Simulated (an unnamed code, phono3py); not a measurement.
# Heat carried by phonons in CeO2 (Fm-3m)

How well does the lattice of CeO2 conduct heat?

Measurements to reproduce:
- thermal conductivity 10.8 W/m/K near room temperature (given in “Predicting the lattice thermal conductivity of solids by solving the Boltzmann transport equation: AFLOW - AAPL an automated, accurate and efficient framework”, 2017, arXiv:1611.05481)

Method: DFT PBEsol, scalar-relativistic, plane waves, PAW, in the unnamed code.

## Step 1: Starting point

The structure is cubic, space group Fm-3m (No. 225). The conventional cell has a = 5.407 Å, b = 5.407 Å, c = 5.407 Å, α = 90.00°, β = 90.00°, γ = 90.00°. Nearest to Ce lie 8 O at 2.34 Å. O has 4 Ce at 2.34 Å nearest. Farther neighbours and most contacts between anions are not listed.

## Step 2: A first coarse run

Before spending time, one coarse run tells the gap and the pressure of the starting cell.

input.yaml reads:

```yaml
crystal:
  lattice:
    - [0.0, 2.70365, 2.70365]
    - [2.70365, 0.0, 2.70365]
    - [2.70365, 2.70365, 0.0]
  atoms:
    - { symbol: Ce, position: [0.0, 0.0, 0.0] }
    - { symbol: O, position: [0.25, 0.25, 0.25] }
    - { symbol: O, position: [0.75, 0.75, 0.75] }
kpoints:
  mp_grid: { grid: [6, 6, 6] }
hamiltonian:
  xc: pbesol
scf:
  occupations: { method: gaussian, width: 0.1 }
output:
  forces: true
  stress: true
  eigenvalues: true
```

The run is started by

```console
dft run input.yaml --threads 16 --pin off --max-ram 30720MiB --backend cpu --events-out ev --progress --plain --runs-dir out
```

Numbers of over 12 decimals in the logs are rounded to 6 here.

What it wrote:

```text
band count auto-derived: 22 (N_el = 24.0; filled up to band 12; 16 by the electrons, moments and atoms)
Engine: dft, aarch64-unknown-linux-gnu
Pseudopotentials: kind: paw
Pseudopotential: Ce, paw, valence charge 12, recommended cutoff 420 eV (normal), Ce.paw
Pseudopotential: O, paw, valence charge 6, recommended cutoff 420 eV (normal), O.paw
Functional definition: PBEsol
  exchange = pbesol_x
  correlation = pbesol_c
Crystal: 3 atoms, lattice volume = 39.526 Å³
Basis set: ecut = 420 eV, 749 PW (Γ), exchange–correlation on 54×54×54 points (8 copies of the dense FFT grid, shifted against one another)
Bands: 22, of which v1, the nominal top of the filled ones, is band 12 counted from 1 (11 counted from 0)
Symmetry: 48 space group operations
Space group: Fm-3m (ITA 225), of the structure as read, at distance tolerance 3.4e-5 Å
k-points: 16 of 216
Non-local potential: Ce, projectors of the file, l = 0: 3, l = 1: 2, l = 2: 2, l = 3: 3
Non-local potential: O, projectors of the file, l = 0: 2, l = 1: 2, l = 2: 1
PAW form: soft (Blöchl's): semilocal exchange-correlation on the pseudo side does not see the compensation charge
PAW frozen core: Ce, regenerated for the run's functional, and the local potential with it (the file was generated under x = pbe(κ = 0.804, μ = 0.219515), c = pbe(β = 0.066725))
PAW frozen core: O, regenerated for the run's functional, and the local potential with it (the file was generated under x = pbe(κ = 0.804, μ = 0.219515), c = pbe(β = 0.066725))
PAW one-centre angular grid: Ce, 590 points (default); XC on 64 Gauss nodes
PAW one-centre angular grid: O, 110 points (default); XC on 64 Gauss nodes
Initial density: superposition of atomic densities (neutral atoms: chi_scale 0, normalization atom), corrected by the library's trained network
Initial wavefunctions: pseudopotential atomic-orbital guess
Functional: x = pbesol(κ = 0.804, μ = 0.123457), c = pbesol(β = 0.046)
SCF iter   1: F=—  HF=-7611.946998 eV  |F-HF|=—  |Δ(HF+E_count)|=         —  Δρ=2.08e-2  dr2=1.60e-1  ethr=1.77e-3  ⟨swp⟩=5.3  Hψ=1775  notcnv=0
preconditioner: auto → none  [insulator: Δε(μ)=1.927 eV  Ē_g=11.718 eV  σ=0.100 eV  W_gap=1.00  n_scr=14 (ndim 8)  ℏωp=27.7 eV  f_vac=0.032  D(μ)=0.00/eV (n_scr^D=0)  ε∞_Penn≈6.6]
SCF iter   2: F=—  HF=-7612.061025 eV  |F-HF|=—  |Δ(HF+E_count)|=   1.14e-1  Δρ=4.53e-2  dr2=9.19e-1  ethr=6.65e-4  ⟨swp⟩=2.9  Hψ=771  notcnv=0  defer=47  recentre
SCF iter   3: F=—  HF=-7611.925978 eV  |F-HF|=—  |Δ(HF+E_count)|=   1.35e-1  Δρ=4.54e-3  dr2=5.27e-3  ethr=6.65e-4  ⟨swp⟩=2.9  Hψ=623  notcnv=0  defer=47
SCF iter   4: F=—  HF=-7611.925577 eV  |F-HF|=—  |Δ(HF+E_count)|=   4.01e-4  Δρ=3.25e-3  dr2=4.40e-3  ethr=2.20e-5  ⟨swp⟩=2.4  Hψ=601  notcnv=0  defer=47
SCF iter   5: F=—  HF=-7611.927499 eV  |F-HF|=—  |Δ(HF+E_count)|=   1.92e-3  Δρ=6.29e-3  dr2=1.74e-2  ethr=1.83e-5  ⟨swp⟩=2.0  Hψ=609  notcnv=0  defer=47  recentre
SCF iter   6: F=—  HF=-7611.925084 eV  |F-HF|=—  |Δ(HF+E_count)|=   2.42e-3  Δρ=2.66e-4  dr2=2.45e-5  ethr=1.83e-5  ⟨swp⟩=2.0  Hψ=557  notcnv=0  defer=47
SCF iter   7: F=—  HF=-7611.925070 eV  |F-HF|=—  |Δ(HF+E_count)|=   1.35e-5  Δρ=1.33e-4  dr2=8.39e-6  ethr=1.02e-7  ⟨swp⟩=2.0  Hψ=377  notcnv=0  defer=44
SCF iter   8: F=-7611.925069 eV  HF=-7611.925069 eV  |F-HF|=1.19e-8  |Δ(HF+E_count)|=   9.54e-7  Δρ=9.51e-6  dr2=2.02e-8  ethr=4.17e-10  ⟨swp⟩=8.5  Hψ=1869  notcnv=0
SCF 1 converged in 8 iterations: F = -7611.925069 eV  dr2 = 2.02e-8
  greatest PAW one-centre occupation: 0.988 electrons in one spin orbital (limit 2), on the Ce atom at site 0 (counted from 0), in its partial waves of l = 0
SCF converged after 8 iterations
Free energy (F): -7611.925069 eV
Harris-Foulkes:  -7611.925069 eV  (|F-HF|=1.19e-8)
Internal energy: -7611.925069 eV  (E = F + TS)
E sigma→0 (E₀):  -7611.925069 eV
Fermi energy:    12.031687 eV
--- Per-component energies (eV) ---
  E_band       = 28.710927
  E_kinetic    = 738.131911
  E_local      = -916.853472  (includes V_loc(G=0)·N_el)
  E_nonlocal   = 34.170715
  E_hartree    = 324.367260
  E_xc         = -376.105914
  E_vxc        = -445.159880  (∫ρ·V_xc dr)
  E_paw        = -5685.321437  (= ΣΔE_a)
  E_vpaw       = -30.318264  (= ΣTr[D̂ρ^β])
  E_aug_tail   = 0.004841  (compensation charges beyond the density's cutoff)
  E_ewald      = -1730.615845
  E_core_change = 0.296871  (= ΣΔE_core)
  E_smearing   = -0.000000  (= −TS)
  E_closure    = -0.000000  (closes the sum)
  Σ components = -7611.925069   (vs F -7611.925069, Δ=0.00e0)
--- Forces (eV/Å), atoms counted from 1 ---
  atom   1  Ce    -0.00000000     0.00000000    -0.00000000
  atom   2  O     -0.00000000     0.00000000     0.00000000
  atom   3  O     -0.00000000    -0.00000000     0.00000000
  max |Σ_I F_I| component: 3.70e-17 eV/Å
--- Stress (GPa, compression-positive) ---
       -0.976663      -0.000000      -0.000000
        0.000000      -0.976663      -0.000000
       -0.000000      -0.000000      -0.976663
  P = ⅓ Tr σ = -0.9767 GPa (-9.767 kbar)
--- Band table (eV; the first three rows and the last of 16) ---
  k-point 0: bands = [... 8 lower, 7.1452, 10.4628, 10.4628, 10.4628, 13.4035, 13.4035, 13.4035, 13.6780, ... 6 higher]
  k-point 1: bands = [... 8 lower, 7.8294, 10.2265, 10.3656, 10.3656, 13.3740, 13.3740, 13.4059, 13.7080, ... 6 higher]
  k-point 2: bands = [... 8 lower, 9.1307, 9.9589, 10.2623, 10.2623, 13.2990, 13.2990, 13.3556, 13.4109, ... 6 higher]
  k-point 15: bands = [... 8 lower, 9.9380, 10.1185, 10.3181, 10.4231, 13.1701, 13.2552, 13.2552, 13.4201, ... 6 higher]
```

The job ended after 0.61 s (16 threads of Arm Neoverse N1, shared host; peak memory 0.36 GiB; 3.2 s of CPU time).

The column dr2 measures how far the density is from self-consistency, as an energy; F and HF (Harris–Foulkes) agree once it is small.

Numbers from this step:

```
pressure          : -0.9767 GPa
gap on the k-mesh : 2.096 eV
volume per atom   : 13.18 Å³
```

The start is under -0.98 GPa at this level and looks like an insulator or semiconductor on this mesh.

## Step 3: Finding the static equilibrium

The vibrations must be taken about the equilibrium of this functional, not about the starting cell, so the structure is relaxed.

input.yaml, the sections that differ from step 2:

```yaml
kpoints:
  mp_grid: { grid: [10, 10, 10] }
scf:
  occupations: { method: gaussian, width: 0.02 }
relax:
  adjacent_minimum: "off"
  f_tol: 0.005
  max_steps: 80
  cell: { stress_tol: 0.05 }
# crystal, hamiltonian, output: as in step 2
```

What it wrote:

```text
[...]
Crystal: 3 atoms, lattice volume = 39.526 Å³
Basis set: ecut = 420 eV, 749 PW (Γ), exchange–correlation on 54×54×54 points (8 copies of the dense FFT grid, shifted against one another)
Bands: 22, of which v1, the nominal top of the filled ones, is band 12 counted from 1 (11 counted from 0)
Symmetry: 48 space group operations
[...]
k-points: 47 of 1000
[...]
SCF iter   1: F=—  HF=-7611.945652 eV  |F-HF|=—  |Δ(HF+E_count)|=         —  Δρ=2.06e-2  dr2=1.58e-1  ethr=1.77e-3  ⟨swp⟩=6.0  Hψ=4877  notcnv=0
[...]
SCF iter   8: F=-7611.924539 eV  HF=-7611.924539 eV  |F-HF|=5.69e-8  |Δ(HF+E_count)|=   9.89e-8  Δρ=1.34e-5  dr2=6.34e-8  ethr=4.17e-10  ⟨swp⟩=8.1  Hψ=4747  notcnv=0
SCF 1 converged in 8 iterations: F = -7611.924539 eV  dr2 = 6.34e-8
[...]
relax step   1: F+E_penalty+E_count = -7611.92453906 eV  Δ(F+E_penalty+E_count) = +0.000e0 eV  max|allowed force component| = 1.850e-17 eV/Å  Δτ_max = 0.0000 Å  P = -0.980 GPa  Ω = 39.526 Å³  (8 SCF iters, dr2 threshold 1.00e-7 eV, accepted)
Crystal: 3 atoms, lattice volume = 39.183 Å³
[...]
iter 1 solved again at ethr=6.59e-6 eV; its pass at ethr=3.10e-3 eV (dr2=1.58e-3 eV) is discarded
[...]
SCF iter   6: F=-7611.926183 eV  HF=-7611.926183 eV  |F-HF|=2.68e-9  |Δ(HF+E_count)|=   4.25e-8  Δρ=2.40e-6  dr2=3.33e-9  ethr=1.25e-9  ⟨swp⟩=5.0  Hψ=4161  notcnv=0
SCF 2 converged in 6 iterations: F = -7611.926183 eV  dr2 = 3.33e-9
relax step   2: F+E_penalty+E_count = -7611.92618316 eV  Δ(F+E_penalty+E_count) = -1.644e-3 eV  max|allowed force component| = 1.820e-16 eV/Å  Δτ_max = 0.0000 Å  P = +0.747 GPa  Ω = 39.183 Å³  energy of the carried Pulay correction = +1.382e-3 eV  (6 SCF iters, dr2 threshold 3.00e-7 eV, accepted)
Crystal: 3 atoms, lattice volume = 39.330 Å³
[...]
SCF iter   4: F=-7611.925928 eV  HF=-7611.925928 eV  |F-HF|=4.86e-8  |Δ(HF+E_count)|=   2.15e-5  Δρ=1.64e-5  dr2=7.55e-8  ethr=1.25e-9  ⟨swp⟩=5.0  Hψ=5091  notcnv=0
SCF 3 converged in 4 iterations: F = -7611.925928 eV  dr2 = 7.55e-8
relax step   3: F+E_penalty+E_count = -7611.92592776 eV  Δ(F+E_penalty+E_count) = +2.554e-4 eV  max|allowed force component| = 1.141e-16 eV/Å  Δτ_max = 0.0000 Å  P = -0.005 GPa  Ω = 39.330 Å³  energy of the carried Pulay correction = +7.858e-4 eV  (4 SCF iters, dr2 threshold 3.00e-7 eV, accepted)
[...]
SCF iter   6: F=-7611.925111 eV  HF=-7611.925111 eV  |F-HF|=1.55e-11  |Δ(HF+E_count)|=  5.95e-10  Δρ=2.71e-7  dr2=1.33e-11  ethr=1.00e-12  ⟨swp⟩=5.2  Hψ=4892  notcnv=0
SCF 4 converged in 6 iterations: F = -7611.925111 eV  dr2 = 1.33e-11
relax step   4: F+E_penalty+E_count = -7611.92511117 eV  Δ(F+E_penalty+E_count) = +8.166e-4 eV  max|allowed force component| = 1.164e-16 eV/Å  Δτ_max = 0.0000 Å  P = -0.037 GPa  Ω = 39.330 Å³  stress off target by 3.74e-2 GPa  SCF on the basis re-selected at this cell (its energy is not comparable with the rows above)  (6 SCF iters)
basis re-selected at this cell: Δ(F+E_penalty+E_count) = +8.166e-4 eV, ΔP = -0.033 GPa vs the last step (what re-selecting the basis moved, of the pressure what is left beyond the Pulay correction that the steps carried, after the strain that the cell walked since its last selection, with what the two solves' SCF thresholds leave and, on support functions, any second-order correction that the steps lacked; it is no m [...]
SCF converged after 6 iterations
Free energy (F): -7611.925111 eV
[...]
Internal energy: -7611.925111 eV  (E = F + TS)
E sigma→0 (E₀):  -7611.925111 eV
Fermi energy:    12.164603 eV
[...]
--- Stress (GPa, compression-positive) ---
       -0.037440      -0.000000       0.000000
       -0.000000      -0.037440      -0.000000
        0.000000      -0.000000      -0.037440
  P = ⅓ Tr σ = -0.0374 GPa (-0.374 kbar)
--- Band table (eV; the first three rows and the last of 47) ---
  k-point 0: bands = [... 8 lower, 7.1971, 10.5362, 10.5362, 10.5362, 13.5051, 13.5051, 13.5051, 13.7835, ... 6 higher]
  k-point 1: bands = [... 8 lower, 7.4630, 10.4377, 10.4966, 10.4966, 13.4948, 13.4948, 13.5060, 13.7960, ... 6 higher]
  k-point 2: bands = [... 8 lower, 8.1476, 10.2283, 10.4087, 10.4087, 13.4611, 13.4611, 13.5085, 13.8041, ... 6 higher]
  k-point 46: bands = [... 8 lower, 10.0430, 10.1491, 10.4044, 10.4820, 13.2556, 13.3650, 13.3742, 13.5538, ... 6 higher]
--- Relaxed structure (3 steps of the walk, 3 accepted, 1 SCFs on fresh bases) ---
  F+E_penalty+E_count = -7611.92511117 eV   max|allowed force component| = 1.164e-16 eV/Å   (the final SCF, on the basis selected at the relaxed cell)
  cell:  # Å, volume = 39.3305 Å³
    - [0, 2.699187, 2.699187]
    - [2.699187, 0, 2.699187]
    - [2.699187, 2.699187, 0]
  atoms:
    - { symbol: Ce, position: [0, 0, 0] }
    - { symbol: O, position: [0.25, 0.25, 0.25] }
    - { symbol: O, position: [0.75, 0.75, 0.75] }
```

Run time: 2.5 s. Hardware: 16 threads; peak memory 0.45 GiB; 23 s of CPU time.

Relaxation path:

```
step  energy less that of the first step (eV)  largest force component (eV/Å)  pressure (GPa)  volume (Å³)
   1                                   0.0000                          0.0000           -0.98        39.53
   2                                  -0.0016                          0.0000            0.75        39.18
   3                                  -0.0014                          0.0000            0.00        39.33
  4*                                  -0.0006                          0.0000           -0.04        39.33
```

Relaxation steps marked * repeat the geometry before them on a plane-wave basis chosen anew for their cell, so energy and pressure can jump there.

Forces are held to the 48 operations that the run works with; a distortion that breaks them can't arise in this run.

```
conventional cell, symmetrised  before  after  change
                         a (Å)   5.407  5.398  -0.2 %
                         b (Å)   5.407  5.398  -0.2 %
                         c (Å)   5.407  5.398  -0.2 %
              volume (Å³/atom)   13.18  13.11  -0.5 %
```

The relaxed structure:

```cif
data_structure
_symmetry_space_group_name_H-M 'P 1'
_symmetry_Int_Tables_number 1
_cell_length_a 3.8172
_cell_length_b 3.8172
_cell_length_c 3.8172
_cell_angle_alpha 60.000
_cell_angle_beta 60.000
_cell_angle_gamma 60.000
_cell_volume 39.33
loop_
_atom_site_label
_atom_site_type_symbol
_atom_site_fract_x
_atom_site_fract_y
_atom_site_fract_z
_atom_site_occupancy
Ce1 Ce 0.00000 0.00000 0.00000 1
O2 O 0.25000 0.25000 0.25000 1
O3 O 0.75000 0.75000 0.75000 1
```

This step gave:

```
pressure          : -0.03744 GPa
gap on the k-mesh : 2.016 eV
volume per atom   : 13.11 Å³
```

## Step 4: Tight relaxation

The relaxation is repeated with tighter thresholds on force and stress, since phonons are sensitive to what is left; a change of mesh or smearing in the input moves the cell too.

input.yaml reads:

```yaml
crystal:
  lattice:
    - [0.0, 2.6991871791, 2.6991871791]
    - [2.6991871791, 0.0, 2.6991871791]
    - [2.6991871791, 2.6991871791, 0.0]
  atoms:
    - { symbol: Ce, position: [0.0, 0.0, 0.0] }
    - { symbol: O, position: [0.25, 0.25, 0.25] }
    - { symbol: O, position: [0.75, 0.75, 0.75] }
kpoints:
  mp_grid: { grid: [12, 12, 12] }
hamiltonian:
  xc: pbesol
scf:
  occupations: { method: fixed }
output:
  forces: true
  stress: true
  eigenvalues: true
relax:
  adjacent_minimum: "off"
  f_tol: 0.001
  max_steps: 60
  cell: { stress_tol: 0.01 }
```

What it wrote:

```text
[...]
Crystal: 3 atoms, lattice volume = 39.330 Å³
Basis set: ecut = 420 eV, 749 PW (Γ), exchange–correlation on 54×54×54 points (8 copies of the dense FFT grid, shifted against one another)
Bands: 16, of which v1, the nominal top of the filled ones, is band 12 counted from 1 (11 counted from 0)
Symmetry: 48 space group operations
[...]
k-points: 72 of 1728
[...]
k-point 71: bands = [... 8 lower, 10.0929, 10.0929, 10.4200, 10.4730, 13.2514, 13.3805, 13.3805, 13.6263]
--- Relaxed structure (3 steps of the walk, 3 accepted, 1 SCFs on fresh bases) ---
[...]
cell:  # Å, volume = 39.3230 Å³
    - [0, 2.699017, 2.699017]
    - [2.699017, 0, 2.699017]
    - [2.699017, 2.699017, 0]
  atoms:
    - { symbol: Ce, position: [0, 0, 0] }
    - { symbol: O, position: [0.25, 0.25, 0.25] }
    - { symbol: O, position: [0.75, 0.75, 0.75] }
[key lines of the parts left out:]
SCF converged after 6 iterations
Free energy (F): -7611.925203 eV
Fermi energy:    11.181639 eV
P = ⅓ Tr σ = -0.0013 GPa (-0.013 kbar)
```

It took 2.7 s on 16 threads; peak memory 0.46 GiB; 26 s of CPU time.

Little changed from the start: no atom moved by 0.005 Å and no cell edge by 0.1 %.

Numbers from this step:

```yaml
pressure: -0.001343 GPa
gap_on_the_k_mesh: 1.994 eV
```

The residual pressure is -0.0013 GPa, small enough for phonons.

## Step 5: An input with a fault

This input was changed on purpose, to see how the program answers.

input.yaml reads:

```yaml
crystal:
  lattice:
    - [0.0, 2.6990173365, 2.6990173365]
    - [2.6990173365, 0.0, 2.6990173365]
    - [2.6990173365, 2.6990173365, 0.0]
  atoms:
    - { symbol: Ce, position: [0.0, 0.0, 0.0] }
    - { symbol: O, position: [0.25, 0.25, 0.25] }
    - { symbol: O, position: [0.75, 0.75, 0.75] }
kpoints:
  mp_grid: { grid: [6, 6, 6] }
hamiltonian:
  xc: pbesol
scf:
  occupations: { method: fixed }
  max_iter: 100
output:
  eigenvalues: true
phonons:
  supercell: [2, 2, 2]
  dielectric: false
  third_order: { supercell: [2, 2, 2], pair_cutoff: 2.487 }
  lattice_thermal_conductivity:
    qmesh: [11, 11, 11]
    temperatures: [-10, 0, 300]
    isotope_mass_variance:
      - { species: Ce, variance: 2.25e-05 }
      - { species: O, variance: 3.359e-05 }
```

What it wrote:

```text
Error: invalid value for `phonons.lattice_thermal_conductivity.temperatures`: every temperature must be finite and > 0; got -10 K
```

The job ended after 0.04 s (16 threads; peak memory 0.032 GiB).

The input was rejected at the start.

The program's message: “Error: invalid value for `phonons.lattice_thermal_conductivity.temperatures`: every temperature must be finite and > 0; got -10 K”

The fault put into the input: a temperature of 0 K or below.

(Part 1 of 4 ends here.)

[Logs are printed without paths, hosts, clocks, repeated set-up lines and the standing remarks that a program may print on its own settings, such as how far it seeks lower states.]

[Hosts, paths, dates, database ids (printed as entryN), source tags and the programs' standing remarks are cut or masked in the printed files.]

[A step with changed settings may run another functional than the one named; its input shows which.]
